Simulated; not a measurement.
# ZnIn2S4 (Fd-3m): converging the G0W0 gap

Wanted: a G0W0 gap for ZnIn2S4 (Fd-3m) that is converged in bands and cutoff, or an estimate of the limit.

Main program and level: unnamed code; G0W0 on LDA, plane waves, PAW.

## 1. The structure

It takes space group Fd-3m (No. 227, cubic). The conventional cell has a = 10.590 Å, b = 10.590 Å, c = 10.590 Å, α = 90.00°, β = 90.00°, γ = 90.00°. Nearest to Zn lie 4 S at 2.37 Å. Nearest to In lie 6 S at 2.61 Å. S has 1 Zn at 2.37 Å and 3 In at 2.61 Å nearest. Farther neighbours and most contacts between anions are not listed.

As a file:

```cif
data_structure
_symmetry_space_group_name_H-M 'Fd-3m:1'
_symmetry_Int_Tables_number 227
_cell_length_a 10.5900
_cell_length_b 10.5900
_cell_length_c 10.5900
_cell_angle_alpha 90.000
_cell_angle_beta 90.000
_cell_angle_gamma 90.000
_cell_volume 1187.65
loop_
_atom_site_label
_atom_site_type_symbol
_atom_site_symmetry_multiplicity
_atom_site_Wyckoff_symbol
_atom_site_fract_x
_atom_site_fract_y
_atom_site_fract_z
_atom_site_occupancy
Zn1 Zn 8 a 0.50000 0.00000 0.50000 1
In1 In 16 d 0.12500 0.62500 0.12500 1
S1 S 32 e 0.37104 0.87104 0.37104 1
```

Geometry: measured cell, ions relaxed with LDA. The runs that relaxed it are not among those shown.

## 2. 777 empty bands, screening to 110 eV

Now the one-shot GW correction: screening in the RPA, then the self-energy of the levels asked for. This step takes hard PAW files.

File input.yaml:

```yaml
crystal:
  lattice:
    - [0.0, 5.295, 5.295]
    - [5.295, 0.0, 5.295]
    - [5.295, 5.295, 0.0]
  atoms:
    - { symbol: Zn, position: [0.5, 0.5, 0.5] }
    - { symbol: Zn, position: [0.75, 0.75, 0.75] }
    - { symbol: In, position: [0.125, 0.125, 0.125] }
    - { symbol: In, position: [0.625, 0.125, 0.125] }
    - { symbol: In, position: [0.125, 0.125, 0.625] }
    - { symbol: In, position: [0.125, 0.625, 0.125] }
    - { symbol: S, position: [0.3710358026, 0.3710358026, 0.3710358026] }
    - { symbol: S, position: [0.3631074078, 0.8789641974, 0.8789641974] }
    - { symbol: S, position: [0.3710358026, 0.3710358026, 0.8868925922] }
    - { symbol: S, position: [0.8789641974, 0.3631074078, 0.8789641974] }
    - { symbol: S, position: [0.8868925922, 0.3710358026, 0.3710358026] }
    - { symbol: S, position: [0.8789641974, 0.8789641974, 0.8789641974] }
    - { symbol: S, position: [0.3710358026, 0.8868925922, 0.3710358026] }
    - { symbol: S, position: [0.8789641974, 0.8789641974, 0.3631074078] }
kpoints:
  mp_grid: { grid: [4, 4, 4] }
hamiltonian:
  xc: lda
  pseudopotentials: { kind: paw, source: dft }
scf:
  occupations: { method: fixed }
gw:
  n_empty_bands: 777
  ecut_chi: 110.0
  qp_bands: [v4, c4]
  qp_kpoints: band_edges
  screening: { model: contour_deformation }
```

Started as:

```console
dft run input.yaml --threads 16 --pin off --max-ram 82944MiB --backend cuda --events-out ev --progress --plain --runs-dir out --devices 1 --max-vram 78GiB
```

Numbers of over 12 decimals in the logs are rounded to 6 here.

The program printed:

```text
GPUs: using 1 of 1 available (devices: 1).
Engine: dft, aarch64-unknown-linux-gnu
Pseudopotentials: kind: paw
Pseudopotential: Zn, paw, valence charge 20, recommended cutoff 660 eV (normal), Zn.paw
Pseudopotential: In, paw, valence charge 21, recommended cutoff 710 eV (normal), In.paw
Pseudopotential: S, paw, valence charge 6, recommended cutoff 510 eV (normal), S.paw
Functional definition: SPW92
  exchange = slater_x
  correlation = pw_c
[...]
Crystal: 14 atoms, lattice volume = 296.912 Å³
Basis set: ecut = 710 eV, 12675 PW (Γ)
Bands: 104, of which v1, the nominal top of the filled ones, is band 86 counted from 1 (85 counted from 0)
Symmetry: 48 space group operations
Space group: Fd-3m (ITA 227), of the structure as read, at distance tolerance 6.7e-5 Å
k-points: 8 of 64
Non-local potential: Zn, projectors of the file, l = 0: 3, l = 1: 3, l = 2: 3, l = 3: 1
Non-local potential: In, projectors of the file, l = 0: 3, l = 1: 3, l = 2: 2, l = 3: 2
Non-local potential: S, projectors of the file, l = 0: 2, l = 1: 2, l = 2: 2
PAW form: soft (Blöchl's): semilocal exchange-correlation on the pseudo side does not see the compensation charge
PAW frozen core: Zn, regenerated for the run's functional, and the local potential with it (the file was generated under x = pbe(κ = 0.804, μ = 0.219515), c = pbe(β = 0.066725))
PAW frozen core: In, regenerated for the run's functional, and the local potential with it (the file was generated under x = pbe(κ = 0.804, μ = 0.219515), c = pbe(β = 0.066725))
PAW frozen core: S, regenerated for the run's functional, and the local potential with it (the file was generated under x = pbe(κ = 0.804, μ = 0.219515), c = pbe(β = 0.066725))
PAW one-centre angular grid: Zn, 590 points (default); XC on 64 Gauss nodes
PAW one-centre angular grid: In, 590 points (default); XC on 64 Gauss nodes
PAW one-centre angular grid: S, 110 points (default); XC on 64 Gauss nodes
Initial density: superposition of atomic densities (chi_scale 0.1, normalization cell, long waves kept (reshape's long-wave potential 0.01 eV rms))
Initial wavefunctions: pseudopotential atomic-orbital guess
[...]
Functional: x = slater, c = lda
SCF iter   1: F=—  HF=-57092.507985 eV  |F-HF|=—  |Δ(HF+E_count)|=         —  Δρ=4.17e-2  dr2=3.20e0  ethr=3.10e-3  ⟨swp⟩=5.0  Hψ=2603  notcnv=0  defer=106
preconditioner: auto → Resta (q_TF=auto, 2.491 Å⁻¹)  ε∞=4.2  [insulator: Δε(μ)=1.178 eV  Ē_g=13.416 eV  n_scr=64 (ndim 8)  ℏωp=24.0 eV  f_vac=0.024  ε∞_Penn≈4.2]
SCF iter   2: F=—  HF=-57091.717634 eV  |F-HF|=—  |Δ(HF+E_count)|=   7.90e-1  Δρ=1.77e-2  dr2=5.68e-1  ethr=1.86e-3  ⟨swp⟩=3.0  Hψ=1660  notcnv=0  defer=114
SCF iter   3: F=—  HF=-57091.573590 eV  |F-HF|=—  |Δ(HF+E_count)|=   1.44e-1  Δρ=1.02e-2  dr2=2.23e-1  ethr=3.31e-4  ⟨swp⟩=2.9  Hψ=1687  notcnv=0  defer=123
SCF iter   4: F=—  HF=-57091.523775 eV  |F-HF|=—  |Δ(HF+E_count)|=   4.98e-2  Δρ=2.84e-3  dr2=1.73e-2  ethr=1.30e-4  ⟨swp⟩=2.0  Hψ=1023  notcnv=0  defer=123
SCF iter   5: F=—  HF=-57091.522375 eV  |F-HF|=—  |Δ(HF+E_count)|=   1.40e-3  Δρ=6.01e-4  dr2=1.30e-3  ethr=1.00e-5  ⟨swp⟩=2.0  Hψ=1621  notcnv=0  defer=123
SCF iter   6: F=—  HF=-57091.522565 eV  |F-HF|=—  |Δ(HF+E_count)|=   1.89e-4  Δρ=1.47e-4  dr2=7.05e-5  ethr=7.53e-7  ⟨swp⟩=2.0  Hψ=829  notcnv=0  defer=121
SCF iter   7: F=—  HF=-57091.522596 eV  |F-HF|=—  |Δ(HF+E_count)|=   3.12e-5  Δρ=6.37e-5  dr2=1.01e-5  ethr=4.10e-8  ⟨swp⟩=2.0  Hψ=1229  notcnv=0  defer=107
SCF iter   8: F=—  HF=-57091.522596 eV  |F-HF|=—  |Δ(HF+E_count)|=   5.18e-7  Δρ=7.84e-6  dr2=3.26e-7  ethr=5.89e-9  ⟨swp⟩=2.0  Hψ=1060  notcnv=0  defer=107
SCF iter   9: F=-57091.522596 eV  HF=-57091.522596 eV  |F-HF|=2.61e-8  |Δ(HF+E_count)|=   1.14e-7  Δρ=4.75e-6  dr2=5.67e-8  ethr=5.81e-11  ⟨swp⟩=14.1  Hψ=3982  notcnv=0
SCF 1 converged in 9 iterations: F = -57091.522596 eV  dr2 = 5.67e-8
  greatest PAW one-centre occupation: 0.999 electrons in one spin orbital (limit 2), on the Zn atom at site 1 (counted from 0), in its partial waves of l = 0
[...]
NSCF: frozen V_eff on 8 k-points
[...]
SCF converged after 9 iterations
[...]
0    90      8.9890   -10.0682    -3.4090   -13.9963  0.7877     9.5112     9.5081  root
     1    83      7.0303   -18.9474     2.1704   -16.3705  0.7461     6.6207     6.6237  root
     1    84      7.1619   -18.5505     2.1554   -15.9857  0.7433     6.7493     6.7525  root
     1    85      7.3973   -19.3349     2.1189   -16.8195  0.7467     6.9980     7.0008  root
     1    86      7.3973   -19.3349     2.1189   -16.8195  0.7467     6.9980     7.0008  root
     1    87      9.3486   -10.1594    -3.6329   -14.3881  0.7855     9.9488     9.9443  root
     1    88      9.5515   -10.0692    -3.6372   -14.2744  0.7837    10.1237    10.1195  root
     1    89      9.5515   -10.0692    -3.6372   -14.2744  0.7837    10.1237    10.1195  root
     1    90      9.8109   -11.7296    -3.6338   -15.9926  0.7808    10.4453    10.4401  root
     2    83      6.9811   -19.1597     2.2140   -16.5334  0.7463     6.5656     6.5688  root
     2    84      6.9811   -19.1597     2.2140   -16.5334  0.7463     6.5656     6.5688  root
     2    85      7.4231   -19.4182     2.1114   -16.9119  0.7472     7.0255     7.0282  root
     2    86      7.4231   -19.4182     2.1114   -16.9119  0.7472     7.0255     7.0282  root
     2    87      9.8376   -10.2830    -3.8904   -14.8419  0.7804    10.5125    10.5060  root
     2    88     10.2423   -10.4304    -3.9524   -15.0318  0.7757    10.8981    10.8913  root
     2    89     10.2423   -10.4304    -3.9524   -15.0318  0.7757    10.8981    10.8913  root
     2    90     10.5694    -8.9892    -4.0862   -13.7200  0.7856    11.2207    11.2140  root
     3    83      6.9772   -19.0343     2.1715   -16.4534  0.7465     6.5646     6.5678  root
     3    84      6.9772   -19.0343     2.1715   -16.4534  0.7465     6.5646     6.5678  root
     3    85      7.3288   -18.8537     2.1241   -16.3266  0.7450     6.9229     6.9259  root
     3    86      7.3305   -19.3094     2.1678   -16.7357  0.7453     6.9217     6.9246  root
     3    87      9.4654    -9.8759    -3.6696   -14.1272  0.7864    10.0515    10.0472  root
     3    88      9.9053   -10.3820    -3.7185   -14.6864  0.7794    10.4962    10.4912  root
     3    89      9.9053   -10.3820    -3.7185   -14.6864  0.7794    10.4962    10.4912  root
[...]
7    83      6.6033   -18.7201     2.3043   -15.9996  0.7406     6.1834     6.1871  root
     7    84      6.6033   -18.7201     2.3043   -15.9996  0.7406     6.1834     6.1871  root
     7    85      7.1806   -19.1220     2.1779   -16.5330  0.7453     6.7663     6.7695  root
     7    86      7.1806   -19.1220     2.1779   -16.5330  0.7453     6.7663     6.7695  root
     7    87     10.7420   -10.9303    -4.1012   -15.7155  0.7661    11.4347    11.4259  root
     7    88     10.7420   -10.9303    -4.1012   -15.7155  0.7661    11.4347    11.4259  root
     7    89     10.9149   -11.4359    -4.1527   -16.2961  0.7675    11.6322    11.6223  root
     7    90     10.9149   -11.4359    -4.1527   -16.2961  0.7675    11.6322    11.6223  root
```

Run time: 37 s. Hardware: 1 × NVIDIA GB200 (shared by 2 runs) with 16 threads of Arm Neoverse V2, shared host; peak memory 4.3 GiB; 89 s of CPU time.

In the SCF lines HF is the Harris–Foulkes energy and dr2 the Hartree energy of the density residual, in eV; the loop may stop once dr2 is under the threshold and the program's other checks hold. Hψ counts applications of the Hamiltonian.

This step gave:

* bands summed: 863
* RPA ε∞ on this mesh (eigenvalues): 7.862, 7.862, 7.862
* plane waves in the screening matrix: 749
* q-points in the mesh: 64
* G0W0 gap on the mesh: 2.199 eV
* k of the valence top: 0, 0.25, -0.25
* k of the conduction bottom: 0, 0, 0
* starting gap on the mesh: 1.113 eV
* Z at the valence top: 0.7479
* Z at the conduction bottom: 0.7908
* least direct G0W0 gap on the computed points: 2.313 eV

The gap on the mesh goes from 1.11 eV to 2.20 eV, a correction of +1.09 eV. Between the two edge states, bare exchange in place of the xc potential would open the gap by 6.79 eV, and correlation takes back 5.71 eV.

## 3. 1494 empty bands, screening to 170 eV

Bands and screening cutoff are moved together, since each hides the error of the other.

input.yaml, as its differences from that of step 2:

```diff
@@ -28,4 +28,4 @@
 gw:
-  n_empty_bands: 777
-  ecut_chi: 110.0
+  n_empty_bands: 1494
+  ecut_chi: 170.0
   qp_bands: [v4, c4]
```

The program printed:

```text
GPUs: using 1 of 1 available (devices: 1).
[...]
Crystal: 14 atoms, lattice volume = 296.912 Å³
Basis set: ecut = 710 eV, 12675 PW (Γ)
Bands: 104, of which v1, the nominal top of the filled ones, is band 86 counted from 1 (85 counted from 0)
[... 1 set-up line as in the run before ...]
[...]
k-points: 8 of 64
[...]
SCF iter   1: F=—  HF=-57092.507985 eV  |F-HF|=—  |Δ(HF+E_count)|=         —  Δρ=4.17e-2  dr2=3.20e0  ethr=3.10e-3  ⟨swp⟩=5.0  Hψ=2603  notcnv=0  defer=106
[...]
SCF iter   9: F=-57091.522596 eV  HF=-57091.522596 eV  |F-HF|=2.61e-8  |Δ(HF+E_count)|=   1.14e-7  Δρ=4.75e-6  dr2=5.67e-8  ethr=5.81e-11  ⟨swp⟩=14.1  Hψ=3982  notcnv=0
SCF 1 converged in 9 iterations: F = -57091.522596 eV  dr2 = 5.67e-8
[...]
NSCF: frozen V_eff on 8 k-points
[...]
SCF converged after 9 iterations
[...]
0    90      8.9890   -10.0682    -3.5298   -13.9963  0.7868     9.3891     9.3873  root
     1    83      7.0303   -18.9474     2.0063   -16.3705  0.7448     6.4533     6.4597  root
     1    84      7.1619   -18.5505     1.9883   -15.9857  0.7420     6.5787     6.5854  root
     1    85      7.3973   -19.3349     1.9496   -16.8195  0.7453     6.8256     6.8315  root
     1    86      7.3973   -19.3349     1.9496   -16.8195  0.7453     6.8256     6.8315  root
     1    87      9.3486   -10.1594    -3.7729   -14.3881  0.7846     9.8068     9.8043  root
     1    88      9.5515   -10.0692    -3.7686   -14.2744  0.7828     9.9905     9.9881  root
     1    89      9.5515   -10.0692    -3.7686   -14.2744  0.7828     9.9905     9.9881  root
[...]
7    87     10.7420   -10.9303    -4.2657   -15.7155  0.7649    11.2662    11.2614  root
     7    88     10.7420   -10.9303    -4.2657   -15.7155  0.7649    11.2662    11.2614  root
     7    89     10.9149   -11.4359    -4.3196   -16.2961  0.7662    11.4609    11.4555  root
     7    90     10.9149   -11.4359    -4.3196   -16.2961  0.7662    11.4609    11.4555  root
```

It took 92 s on 1 × NVIDIA GB200 (shared by 2 runs) with 16 threads; peak memory 8.3 GiB.

This step gave:

```
bands summed                                 : 1580
RPA ε∞ on this mesh (eigenvalues)            : 7.858, 7.858, 7.858
plane waves in the screening matrix          : 1459
q-points in the mesh                         : 64
G0W0 gap on the mesh                         : 2.192 eV
k of the valence top                         : 0, 0.25, -0.25
k of the conduction bottom                   : 0, 0, 0
starting gap on the mesh                     : 1.113 eV
Z at the valence top                         : 0.7465
Z at the conduction bottom                   : 0.7899
least direct G0W0 gap on the computed points : 2.308 eV
```

Against the run with 4×4×4 mesh, 777 empty bands, screening to 110 eV, hard PAW files, the gap moves by −0.007 eV.

## 4. 2991 empty bands, screening to 270 eV

input.yaml, as its differences from that of step 3:

```diff
@@ -28,4 +28,4 @@
 gw:
-  n_empty_bands: 1494
-  ecut_chi: 170.0
+  n_empty_bands: 2991
+  ecut_chi: 270.0
   qp_bands: [v4, c4]
```

The program printed:

```text
GPUs: using 1 of 1 available (devices: 1).
[...]
Crystal: 14 atoms, lattice volume = 296.912 Å³
Basis set: ecut = 710 eV, 12675 PW (Γ)
Bands: 104, of which v1, the nominal top of the filled ones, is band 86 counted from 1 (85 counted from 0)
[... 1 set-up line as in the run before ...]
[...]
k-points: 8 of 64
[...]
1    88      9.5515   -10.0692    -3.8497   -14.2744  0.7824     9.9085     9.9070  root
     1    89      9.5515   -10.0692    -3.8497   -14.2744  0.7824     9.9085     9.9070  root
[...]
7    87     10.7420   -10.9303    -4.3668   -15.7155  0.7644    11.1634    11.1604  root
     7    88     10.7420   -10.9303    -4.3668   -15.7155  0.7644    11.1634    11.1604  root
     7    89     10.9149   -11.4359    -4.4233   -16.2961  0.7657    11.3552    11.3518  root
     7    90     10.9149   -11.4359    -4.4233   -16.2961  0.7657    11.3552    11.3518  root
[key lines of the parts left out:]
SCF converged after 9 iterations
```

Wall time 6.4 min (1 × NVIDIA GB200 (shared by 2 runs) with 16 threads); peak memory 22 GiB.

Numbers from this step:

```yaml
bands_summed: 3077
rpa_eps_infinity_on_this_mesh_eigenvalues: 7.854, 7.854, 7.854
plane_waves_in_the_screening_matrix: 2975
g0w0_gap_on_the_mesh: 2.193 eV
k_of_the_valence_top: 0, 0.25, -0.25
k_of_the_conduction_bottom: 0, 0, 0
starting_gap_on_the_mesh: 1.113 eV
least_direct_g0w0_gap_on_the_computed_points: 2.308 eV
```

Against the run with 4×4×4 mesh, 1494 empty bands, screening to 170 eV, hard PAW files, the gap moves by +0.001 eV.

## 5. Convergence and cost

Times are wall times on 1 × NVIDIA GB200 (shared by 2 runs) with 16 threads of Arm Neoverse V2, shared host, good to a factor of about two.

```csv
mesh,files,frequency,bands summed,cutoff (eV),start (eV),G0W0 (eV),time,host memory (GiB)
4×4×4,hard PAW,contour deformation,863,110,1.113,2.199,37 s,4.3
4×4×4,hard PAW,contour deformation,1580,170,1.113,2.192,92 s,8.3
4×4×4,hard PAW,contour deformation,3077,270,1.113,2.193,6.4 min,22
```

The parts of the quasiparticle energy at the two band edges (eV; QP = start + Σx + Σc − Vxc):

```csv
run,edge,start,Σx,Σc,Vxc,Z,QP
863 bands,valence top,7.46,-19.45,2.09,-16.97,0.75,7.07
863 bands,conduction bottom,8.57,-11.58,-3.61,-15.89,0.79,9.27
1580 bands,valence top,7.46,-19.45,1.92,-16.97,0.75,6.90
1580 bands,conduction bottom,8.57,-11.58,-3.79,-15.89,0.79,9.09
3077 bands,valence top,7.46,-19.45,1.82,-16.97,0.75,6.79
3077 bands,conduction bottom,8.57,-11.58,-3.89,-15.89,0.79,8.99
```

## 6. What came out

- 863 bands, 110 eV: 2.199 eV
- 1580 bands, 170 eV: 2.192 eV
- 3077 bands, 270 eV: 2.193 eV
- estimated limit in bands and cutoff: 2.19 eV
- mesh and start: 4×4×4, LDA

A line in one over the bands through the two highest rungs gives 2.19 eV, +0.001 eV from the top rung; the pair below gives 2.18 eV, so the series converges faster than that law. The rungs stand 0.00 eV (863 bands), 0.00 eV (1580 bands) and 0.00 eV (3077 bands) from it. From 863 to 3077 bands the gap moves by −0.01 eV while the time grows 10-fold. Σc changes by −0.27 eV at the valence top and −0.28 eV at the conduction bottom, so the levels themselves move more than the gap between them. Gaps are over the mesh's points; an edge off the mesh would be missed. The many-body steps are scalar-relativistic: spin-orbit coupling is not in them.

[Paths, hosts, dates, memory and timing lines, banners, echoed tables and standing remarks are left out of the program output.]

[Logs are printed without paths, hosts, clocks, repeated set-up lines and the standing remarks that a program may print on its own settings, such as how far it seeks lower states.]

[Runs of the session that timed out or met a known fault of the program may be left out.]

[Cells called generated may have been cut or substituted from an entry of the Crystallography Open Database or the Materials Project.]

[Hosts, paths, dates, database ids (printed as entryN), source tags and the programs' standing remarks are cut or masked in the printed files.]
